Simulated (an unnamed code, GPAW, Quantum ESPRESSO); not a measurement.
# Monolayer H-WS2: surface electronic structure, part 3 of 7

Wanted: the bands by layer, the work function or ionisation potential, and valence spectra of monolayer H-WS2. Spin–orbit coupling is left out of the bands unless a step names it.

What experiments report for this system:
- Band energy, lower spin-split valence band at K against Fermi level: -1.71 eV (spin-resolved ARPES; single-orientation single layer on Au(111), about 45% coverage; 300 K; Energy relative to Fermi level, set by the Au(111) substrate contact; not intrinsic to the freestanding layer). “Spin structure of K valleys in single-layer WS2 on Au(111)”, 2018, arxiv:1807.11235.
- Band energy, valence band maximum at K against Fermi level: -1.7 eV (nano-ARPES; single layer reference; relative to Fermi level, so depends on doping and substrate; literature references cited alongside). “Unidirectional Rashba Spin Splitting in Single Layer WS2(1-x)Se2x alloy”, 2022, arxiv:2212.03248.
- Band energy, valence band maximum (upper band) at K against Fermi level: -1.28 eV (ARPES; singly-oriented epitaxial single layer on Au(111); 300 K; Relative to Fermi level set by Au(111) substrate; 390 meV energy resolution, Gaussian peak position.). “Larger than 80\,% Valley Polarization of Free Carriers in Singly-Oriented Single Layer WS2 on Au(111)”, 2019, arxiv:1907.10553.

unnamed code, Quantum ESPRESSO 7.5 and GPAW 26.7.0; DFT, PBEsol, plane-wave PAW, default files, scalar-relativistic (the session's first sound run).

So far, gap on the k-mesh (eV): step 3 (relaxation) 1.99.

### Step 4. Bands by layer (continued)

The intensity has structure finer than the step of the table below, so its rows give means over 1 eV, whole bins alone (the curve runs from -16.7 to 1.46 eV). Peaks (eV: height): S K-beta -2.0: 99.8; S K-beta, E along x -3.4: 87.1; S K-beta, E along y -3.4: 87.1; S K-beta, E along z -4.3: 92.5, -2.0: 130; S L2,3 -12.6: 99.9, -4.4: 16.4.

Shapes are the site's partial DOS without matrix elements, which overweights lines from ligand s bands. Intensity against emission energy less the core level's binding energy, zero at the valence-band maximum; means over each step; values in % of the unpolarised maximum:

| emission energy less the core level's binding energy (eV) | S K-beta | S K-beta, E along x | S K-beta, E along y | S K-beta, E along z | S L2,3 | W L-beta5 |
| --- | --- | --- | --- | --- | --- | --- |
| -16 | 0.788 | 0.740 | 0.740 | 0.884 | 5.68 | 11.1 |
| -15 | 1.30 | 1.19 | 1.19 | 1.53 | 15.1 | 14.2 |
| -14 | 2.21 | 2.06 | 2.06 | 2.50 | 36.7 | 17.9 |
| -13 | 3.11 | 2.93 | 2.93 | 3.46 | 84.3 | 21.4 |
| -12 | 2.54 | 2.37 | 2.37 | 2.88 | 57.7 | 23.5 |
| -11 | 2.02 | 2.00 | 2.00 | 2.07 | 13.9 | 24.7 |
| -10 | 2.40 | 2.46 | 2.46 | 2.28 | 5.49 | 27.0 |
| -9 | 3.57 | 3.75 | 3.75 | 3.21 | 3.03 | 32.1 |
| -8 | 6.77 | 7.32 | 7.32 | 5.66 | 2.12 | 41.1 |
| -7 | 19.8 | 22.1 | 22.1 | 15.0 | 2.85 | 54.3 |
| -6 | 49.5 | 55.1 | 55.1 | 38.3 | 5.73 | 69.8 |
| -5 | 62.3 | 62.4 | 62.4 | 62.2 | 8.80 | 84.1 |
| -4 | 76.7 | 73.6 | 73.6 | 83.1 | 10.2 | 94.5 |
| -3 | 77.3 | 79.3 | 79.3 | 73.3 | 3.78 | 99.4 |
| -2 | 93.2 | 79.9 | 79.9 | 120 | 6.17 | 98.1 |
| -1 | 60.7 | 52.6 | 52.6 | 77.0 | 2.95 | 89.3 |
| 0 | 19.8 | 17.2 | 17.2 | 25.0 | 0.983 | 72.6 |

Recipe: projected DOS times atomic cross section and asymmetry factor (unpolarised light, 45° from the beam), occupied states only, Fermi edge at 300 K, a Lorentzian width of 0.1 eV growing by 0.08 eV per eV of binding energy, and a resolution of 0.35 eV. Each atom is damped by exp[−depth/(λ cos θ)], θ = 60° from the normal, λ from the universal curve. Curves are cut 10 eV under the photon energy, above any shell that the free atom's threshold puts out of reach, or at the lower edge of the window: 11.2 eV at 21.2 eV, 16.8 eV at 40.8 eV, 16.8 eV at 400 eV, 16.8 eV at 1486.7 eV and 16.8 eV at 8047.8 eV. A star in tables and legends marks shells that hold the states left over by the projection (1.3 % of the filled ones), a stand-in for orbitals that the files don't project on. Matrix elements of the solid and inelastic losses aren't modelled, nor non-dipole terms, which matter above 3 keV.

How the area divides among the shells (%):

| shell | 21.2 eV | 40.8 eV | 400 eV | 1486.7 eV | 8047.8 eV |
| --- | --- | --- | --- | --- | --- |
| S 3s | 0.0 | 7.0 | 26.5 | 24.4 | 29.0 |
| S 3p | 23.2 | 14.5 | 48.6 | 17.7 | 5.0 |
| W 6s | 0.0 | 0.1 | 0.6 | 1.1 | 4.1 |
| W 5d | 76.6 | 78.3 | 24.1 | 56.6 | 61.1 |

Regions along c: top from 10.2 to 14.6 Å, middle from 8.3 to 9.9 Å.

States with weight above 0.08 nearest the zero at K of the zone, within the window kept, -6.7 to 5.0 eV (levels that the program groups as degenerate share a row):

| E (eV) | weight, total | weight, top | weight, middle |
| --- | --- | --- | --- |
| -6.00 | 1.00 | 0.24 | 0.28 |
| -5.53 | 1.00 | 0.31 | 0.14 |
| -4.65 | 1.00 | 0.28 | 0.27 |
| -3.91 | 1.00 | 0.26 | 0.40 |
| -3.36 | 1.00 | 0.39 | 0.06 |
| -2.46 | 1.00 | 0.30 | 0.27 |
| 0.00 | 1.00 | 0.11 | 0.72 |
| 2.03 | 1.00 | 0.04 | 0.77 |
| 3.25 | 1.00 | 0.27 | 0.41 |
| 4.20 | 1.00 | 0.14 | 0.62 |

States with weight above 0.08 nearest the zero at Γ of the zone, within the window kept, -6.7 to 5.0 eV (levels that the program groups as degenerate share a row):

| E (eV) | weight, total | weight, top | weight, middle |
| --- | --- | --- | --- |
| -6.58 | 1.00 | 0.23 | 0.48 |
| -2.82 | 2.00 | 0.23 | 1.25 |
| -2.26 | 1.00 | 0.32 | 0.17 |
| -1.52 | 2.00 | 0.39 | 0.77 |
| -0.21 | 1.00 | 0.21 | 0.38 |
| 3.04 | 2.00 | 0.51 | 0.70 |
| 3.20 | 2.00 | 0.60 | 0.65 |

States with weight above 0.08 nearest the zero at M of the zone, within the window kept, -6.7 to 5.0 eV (levels that the program groups as degenerate share a row):

| E (eV) | weight, total | weight, top | weight, middle |
| --- | --- | --- | --- |
| -5.37 | 1.00 | 0.34 | 0.14 |
| -4.55 | 1.00 | 0.23 | 0.44 |
| -3.43 | 1.00 | 0.21 | 0.35 |
| -2.23 | 1.00 | 0.32 | 0.21 |
| -1.13 | 1.00 | 0.34 | 0.14 |
| -0.98 | 1.00 | 0.17 | 0.50 |
| 3.10 | 1.00 | 0.03 | 0.90 |
| 3.48 | 1.00 | 0.13 | 0.62 |
| 4.07 | 1.00 | 0.21 | 0.38 |
| 4.89 | 1.00 | 0.26 | 0.42 |

The largest force component on a free atom is 0.057 eV/Å, a little over the usual target of 0.03 eV/Å.

### Step 5. Quantum ESPRESSO: self-consistent run

This step: DFT, PBEsol, plane waves, ultrasoft GBRV pseudopotentials, scalar-relativistic (Quantum ESPRESSO 7.5).

The main run's cell is run in Quantum ESPRESSO, with other potentials, to see which digits hang on the program.

Input file scf.in:

```
&control
  calculation = 'scf'
  prefix = 'pes'
  outdir = './tmp'
  pseudo_dir = './pp'
  tprnfor = .true.
/
&system
  ibrav = 0
  nat = 3
  ntyp = 2
  ecutwfc = 40.0
  ecutrho = 200.0
  occupations = 'smearing'
  nbnd = 21
  smearing = 'fd'
  degauss = 0.00147
/
&electrons
  conv_thr = 3e-09
  mixing_beta = 0.3
  electron_maxstep = 120
  mixing_mode = 'local-TF'
/
ATOMIC_SPECIES
S 32.0600 s_pbesol_v1.4.uspp.F.UPF
W 183.8400 w_pbesol_v1.2.uspp.F.UPF
CELL_PARAMETERS angstrom
 3.124153414 0.000000000 -0.000000000
 -1.562076707 2.705596222 0.000000000
 -0.000000000 -0.000000000 18.130357000
ATOMIC_POSITIONS crystal
S -0.000000000 -0.000000000 0.586399197
W 0.666666667 0.333333333 0.499632805
S -0.000000000 -0.000000000 0.412931164
K_POINTS automatic
12 12 1 0 0 0
```

Command:

```bash
$ OMP_NUM_THREADS=1 mpirun -n 8 pw.x -nk 8 -in scf.in > scf.out
```

Numbers of over 12 decimals in the logs are rounded to 6 here.

What it wrote:

```text
Program PWSCF v.7.5 starts

     This program is part of the open-source Quantum ESPRESSO suite
     for quantum simulation of materials; please cite
         "P. Giannozzi et al., J. Phys.:Condens. Matter 21 395502 (2009);
         "P. Giannozzi et al., J. Phys.:Condens. Matter 29 465901 (2017);
         "P. Giannozzi et al., J. Chem. Phys. 152 154105 (2020);
          URL
     in publications or presentations arising from this work. More details at

     Parallel version (MPI & OpenMP), running on       8 processor cores
     Number of MPI processes:                 8
     Threads/MPI process:                     1

     MPI processes distributed on     1 nodes
     47280 MiB available memory on the printing compute node when the environment starts

     Current dimensions of program PWSCF are:
     Max number of different atomic species (ntypx) = 10
     Max number of k-points (npk) =  40000
     Max angular momentum in pseudopotentials (lmaxx) =  4
     Message from routine setup:
     using ibrav=0 with symmetry is DISCOURAGED, use correct ibrav instead

     K-points division:     npool     =       8
     Subspace diagonalization in iterative solution of the eigenvalue problem:
     a serial algorithm will be used

     G-vector sticks info
     --------------------
     sticks:   dense  smooth     PW     G-vecs:    dense   smooth      PW
     Sum         475     379    121                49373    35279    6113

     Using Slab Decomposition

     bravais-lattice index     =            0
     lattice parameter (alat)  =       5.9038  a.u.
     unit-cell volume          =    1034.1851 (a.u.)^3
     number of atoms/cell      =            3
     number of atomic types    =            2
     number of electrons       =        26.00
     number of Kohn-Sham states=           21
     kinetic-energy cutoff     =      40.0000  Ry
     charge density cutoff     =     200.0000  Ry
     scf convergence threshold =      3.0E-09
     mixing beta               =       0.3000
     number of iterations used =            8  local-TF  mixing
     Exchange-correlation= SLA  PW   PSX  PSC
                           (   1   4  10   8   0   0   0)

     celldm(1)=   5.903794  celldm(2)=   0.000000  celldm(3)=   0.000000
     celldm(4)=   0.000000  celldm(5)=   0.000000  celldm(6)=   0.000000

     crystal axes: (cart. coord. in units of alat)
               a(1) = (   1.000000   0.000000  -0.000000 )
               a(2) = (  -0.500000   0.866025   0.000000 )
               a(3) = (  -0.000000  -0.000000   5.803286 )

     reciprocal axes: (cart. coord. in units 2 pi/alat)
               b(1) = (  1.000000  0.577350  0.000000 )
               b(2) = (  0.000000  1.154701  0.000000 )
               b(3) = (  0.000000  0.000000  0.172316 )

     PseudoPot. # 1 for S  read from file:
     ./pp/s_pbesol_v1.4.uspp.F.UPF
     Pseudo is Ultrasoft + core correction, Zval =  6.0
     Generated by new atomic code, or converted to UPF format
     Using radial grid of  907 points,  6 beta functions with:
                l(1) =   0
                l(2) =   0
                l(3) =   1
                l(4) =   1
                l(5) =   2
                l(6) =   2
     Q(r) pseudized with  8 coefficients,  rinner =    1.300   1.300   1.300
                                                       1.300   1.300

     PseudoPot. # 2 for W  read from file:
     ./pp/w_pbesol_v1.2.uspp.F.UPF
     Pseudo is Ultrasoft + core correction, Zval = 14.0
     Generated by new atomic code, or converted to UPF format
     Using radial grid of  923 points,  8 beta functions with:
                l(1) =   0
                l(2) =   0
                l(3) =   0
                l(4) =   1
                l(5) =   1
                l(6) =   2
                l(7) =   2
                l(8) =   3
     Q(r) pseudized with  6 coefficients,  rinner =    1.350   1.350   1.350
                                                       1.350   1.350   1.350
                                                       1.350

     atomic species   valence    mass     pseudopotential
     S                 6.00    32.06000     S ( 1.00)
     W                14.00   183.84000     W ( 1.00)

      6 Sym. Ops. (no inversion) found

   Cartesian axes

     site n.     atom                  positions (alat units)
         1        S      tau(   1) = (   0.0000000  -0.0000000   3.4030425  )
         2        W      tau(   2) = (   0.5000000   0.2886751   2.8995123  )
         3        S      tau(   3) = (   0.0000000  -0.0000000   2.3963578  )

     number of k points=    19  Fermi-Dirac smearing, width (Ry)=  0.0015
                       cart. coord. in units 2pi/alat
        k(    1) = (   0.0000000   0.0000000   0.0000000), wk =   0.0138889
        k(    2) = (   0.0000000   0.0962250   0.0000000), wk =   0.0833333
        k(    3) = (   0.0000000   0.1924501   0.0000000), wk =   0.0833333
        k(    4) = (   0.0000000   0.2886751   0.0000000), wk =   0.0833333
        k(    5) = (   0.0000000   0.3849002   0.0000000), wk =   0.0833333
        k(    6) = (   0.0000000   0.4811252   0.0000000), wk =   0.0833333
        k(    7) = (   0.0000000  -0.5773503   0.0000000), wk =   0.0416667
        k(    8) = (   0.0833333   0.1443376   0.0000000), wk =   0.0833333
        k(    9) = (   0.0833333   0.2405626   0.0000000), wk =   0.1666667
        k(   10) = (   0.0833333   0.3367877   0.0000000), wk =   0.1666667
        k(   11) = (   0.0833333   0.4330127   0.0000000), wk =   0.1666667
        k(   12) = (   0.0833333   0.5292377   0.0000000), wk =   0.1666667
        k(   13) = (   0.1666667   0.2886751   0.0000000), wk =   0.0833333
        k(   14) = (   0.1666667   0.3849002   0.0000000), wk =   0.1666667
        k(   15) = (   0.1666667   0.4811252   0.0000000), wk =   0.1666667
        k(   16) = (   0.1666667   0.5773503   0.0000000), wk =   0.0833333
        k(   17) = (   0.2500000   0.4330127   0.0000000), wk =   0.0833333
        k(   18) = (   0.2500000   0.5292377   0.0000000), wk =   0.1666667
        k(   19) = (   0.3333333   0.5773503   0.0000000), wk =   0.0277778

     Dense  grid:    49373 G-vectors     FFT dimensions: (  27,  27, 160)

     Smooth grid:    35279 G-vectors     FFT dimensions: (  24,  24, 144)

     Initial potential from superposition of free atoms

     starting charge      25.8996, renormalised to      26.0000

     negative rho (up, down):  6.440E-02 0.000E+00
     Starting wfcs are   21 randomized atomic wfcs

[...]
Davidson diagonalization with overlap
     ethr =  1.43E-06,  avg # of iterations =  5.2

     negative rho (up, down):  6.764E-02 0.000E+00

     total energy              =    -207.25877036 Ry
     estimated scf accuracy    <       0.00025376 Ry

     iteration #  9     ecut=    40.00 Ry     beta= 0.30
     Davidson diagonalization with overlap
     ethr =  9.76E-07,  avg # of iterations =  1.6

     negative rho (up, down):  6.813E-02 0.000E+00

     total energy              =    -207.25887731 Ry
     estimated scf accuracy    <       0.00005067 Ry

     iteration # 10     ecut=    40.00 Ry     beta= 0.30
     Davidson diagonalization with overlap
     ethr =  1.95E-07,  avg # of iterations =  5.2

     negative rho (up, down):  6.788E-02 0.000E+00

     total energy              =    -207.25888122 Ry
     estimated scf accuracy    <       0.00000284 Ry

     iteration # 11     ecut=    40.00 Ry     beta= 0.30
     Davidson diagonalization with overlap
     ethr =  1.09E-08,  avg # of iterations =  4.1

     negative rho (up, down):  6.748E-02 0.000E+00

     total energy              =    -207.25888395 Ry
     estimated scf accuracy    <       0.00000184 Ry

     iteration # 12     ecut=    40.00 Ry     beta= 0.30
     Davidson diagonalization with overlap
     ethr =  7.09E-09,  avg # of iterations =  2.7

     negative rho (up, down):  6.754E-02 0.000E+00

     total energy              =    -207.25888420 Ry
     estimated scf accuracy    <       0.00000012 Ry

     iteration # 13     ecut=    40.00 Ry     beta= 0.30
     Davidson diagonalization with overlap
     ethr =  4.74E-10,  avg # of iterations =  4.0

     negative rho (up, down):  6.755E-02 0.000E+00

     total energy              =    -207.25888425 Ry
     estimated scf accuracy    <          5.7E-09 Ry

     iteration # 14     ecut=    40.00 Ry     beta= 0.30
     Davidson diagonalization with overlap
     ethr =  2.18E-11,  avg # of iterations =  3.9

     negative rho (up, down):  6.755E-02 0.000E+00

     End of self-consistent calculation

          k = 0.0000 0.0000 0.0000 (  4359 PWs)   bands (ev):

   -73.8060 -38.0997 -37.8757 -37.8757 -14.8819 -13.1807  -6.4932  -2.7259
    -2.7259  -2.1697  -1.4224  -1.4224  -0.1156   3.1400   3.1400   3.2991
     3.2991   5.0507   5.4416   5.6328   6.3552

          k = 0.0000 0.0962 0.0000 (  4375 PWs)   bands (ev):

   -73.8045 -38.0946 -37.9041 -37.8823 -14.7575 -13.1343  -6.3457  -3.0413
    -2.6030  -2.5335  -1.6175  -1.2777  -0.1563   2.9678   3.0264   3.1857
     3.3671   5.2439   5.5850   6.0513   6.6263

          k = 0.0000 0.1925 0.0000 (  4380 PWs)   bands (ev):

   -73.8005 -38.0807 -37.9803 -37.8999 -14.4028 -13.0020  -5.9502  -3.7657
    -3.1900  -2.2646  -2.0689  -1.3137  -0.3825   2.4739   2.9446   3.0278
     3.8806   5.6847   6.0018   6.6534   7.6231

          k = 0.0000 0.2887 0.0000 (  4400 PWs)   bands (ev):

   -73.7950 -38.0834 -38.0614 -37.9239 -13.8735 -12.8067  -5.5625  -4.4433
    -3.9104  -2.5657  -1.8064  -1.6090  -0.8690   2.3851   2.7723   3.3809
     4.3974   6.3316   6.6423   7.1585   8.0548

          k = 0.0000 0.3849 0.0000 (  4414 PWs)   bands (ev):

   -73.7895 -38.1846 -38.0423 -37.9478 -13.2690 -12.5904  -5.8579  -4.5908
    -4.4777  -2.9788  -1.9078  -1.3804  -1.2158   2.7031   2.8197   3.8405
     4.7549   6.8083   7.2921   7.3772   8.1151

          k = 0.0000 0.4811 0.0000 (  4416 PWs)   bands (ev):

   -73.7855 -38.2573 -38.0280 -37.9654 -12.7512 -12.4149  -6.3923  -5.0896
    -4.4266  -3.2452  -2.0862  -1.1156  -1.0735   3.0568   3.2128   4.1133
     4.9366   5.9638   7.5372   7.7796   8.8791

          k = 0.0000-0.5774 0.0000 (  4428 PWs)   bands (ev):

   -73.7840 -38.2840 -38.0228 -37.9718 -12.5377 -12.3463  -6.6205  -5.2740
    -4.4604  -3.3367  -2.1417  -1.0332  -0.8851   3.2041   3.5756   4.1742
     4.9890   5.3121   7.6512   8.0057   9.2939

          k = 0.0833 0.1443 0.0000 (  4378 PWs)   bands (ev):

   -73.8018 -38.0850 -37.9547 -37.8959 -14.5179 -13.0447  -6.0703  -3.5498
    -2.9632  -2.3846  -2.0788  -1.1513  -0.2872   2.5856   2.9239   2.9856
     3.7806   5.5493   5.8670   6.5267   7.3377

          k = 0.0833 0.2406 0.0000 (  4385 PWs)   bands (ev):

[...]
4.3427   6.1016   6.4074   7.0718   8.2566

          k = 0.0833 0.3368 0.0000 (  4416 PWs)   bands (ev):

[...]
4.7612   6.8419   7.1189   7.5364   8.0540

          k = 0.0833 0.4330 0.0000 (  4426 PWs)   bands (ev):

[...]
4.8685   6.6800   7.6994   7.7249   8.5571

          k = 0.0833 0.5292 0.0000 (  4435 PWs)   bands (ev):

[...]
4.6764   5.6559   8.1485   8.2072   9.2691

          k = 0.1667 0.2887 0.0000 (  4420 PWs)   bands (ev):

[...]
4.8420   6.7732   7.0520   7.7128   8.2874

          k = 0.1667 0.3849 0.0000 (  4425 PWs)   bands (ev):

[...]
5.1092   7.4499   7.7010   7.8286   8.4611

          k = 0.1667 0.4811 0.0000 (  4444 PWs)   bands (ev):

[...]
5.1150   6.4530   8.3748   8.5809   9.2344

          k = 0.1667 0.5774 0.0000 (  4452 PWs)   bands (ev):

   -73.7827 -38.2508 -38.0363 -38.0185 -12.3770 -12.2562  -6.1987  -5.5566
    -4.3231  -3.4368  -2.7186  -2.1348  -0.3369   2.8532   3.8856   3.9202
     5.0555   5.8475   8.7646   9.4213   9.4476

          k = 0.2500 0.4330 0.0000 (  4440 PWs)   bands (ev):

   -73.7840 -38.2090 -38.0501 -38.0229 -12.5745 -12.3153  -5.7957  -5.3599
    -4.0831  -3.5807  -3.3148  -1.8675  -0.5123   2.6006   3.5187   3.6698
     5.4340   7.0341   8.1719   8.6205   8.9475

          k = 0.2500 0.5292 0.0000 (  4447 PWs)   bands (ev):

   -73.7820 -38.2138 -38.0914 -38.0157 -12.2841 -12.2005  -5.7678  -5.7464
    -4.2527  -3.5868  -3.3959  -2.1984  -0.1613   2.4755   3.4893   4.0483
     5.6770   6.4801   7.9081   9.2418   9.8809

          k = 0.3333 0.5774 0.0000 (  4452 PWs)   bands (ev):

   -73.7812 -38.1810 -38.1413 -38.0131 -12.1784 -12.1511  -5.9095  -5.4411
    -4.5618  -3.8229  -3.2688  -2.3657   0.0990   2.1331   3.3504   4.2986
     5.9790   6.7031   7.3050   9.4056  10.6750

     the Fermi energy is     1.5911 ev

!    total energy              =    -207.25888426 Ry
     estimated scf accuracy    <          1.4E-09 Ry
     smearing contrib. (-TS)   =      -0.00000000 Ry
     internal energy E=F+TS    =    -207.25888426 Ry

     The total energy is F=E-TS. E is the sum of the following terms:
     one-electron contribution =    -988.96786389 Ry
     hartree contribution      =     494.86342717 Ry
     xc contribution           =     -57.86953438 Ry
     ewald contribution        =     344.71508683 Ry

     convergence has been achieved in  14 iterations

     negative rho (up, down):  6.755E-02 0.000E+00

     Forces acting on atoms (cartesian axes, Ry/au):

     atom    1 type  1   force =     0.00000000    0.00000000    0.00272857
     atom    2 type  2   force =     0.00000000    0.00000000    0.00079584
     atom    3 type  1   force =     0.00000000    0.00000000   -0.00352442

     Total force =     0.004528     Total SCF correction =     0.000087

     XML data file, charge density, pseudopotentials, collected wavefunctions

     Called by init_run:

     Called by electrons:

     Called by c_bands:

     Called by *egterg:

     Called by h_psi:

     General routines

     Parallel routines

=------------------------------------------------------------------------------=
   JOB DONE.
=------------------------------------------------------------------------------=
```

This step gave:

```yaml
free_energy: -2819.9008 eV
fermi_energy: 1.591 eV
gap_on_the_k_mesh: 1.989 eV
```

(Continued in part 4 of 7.)

[Logs are printed without paths, hosts, clocks, repeated set-up lines and the standing remarks that a program may print on its own settings, such as how far it seeks lower states.]

[Hosts, paths, dates, database ids (printed as entryN), source tags and the programs' standing remarks are cut or masked in the printed files.]

[Maps of the electrostatic potential energy from the unnamed code leave out the sawtooth potential of an applied field or a dipole correction, so their vacuum need not be flat; work functions include it.]
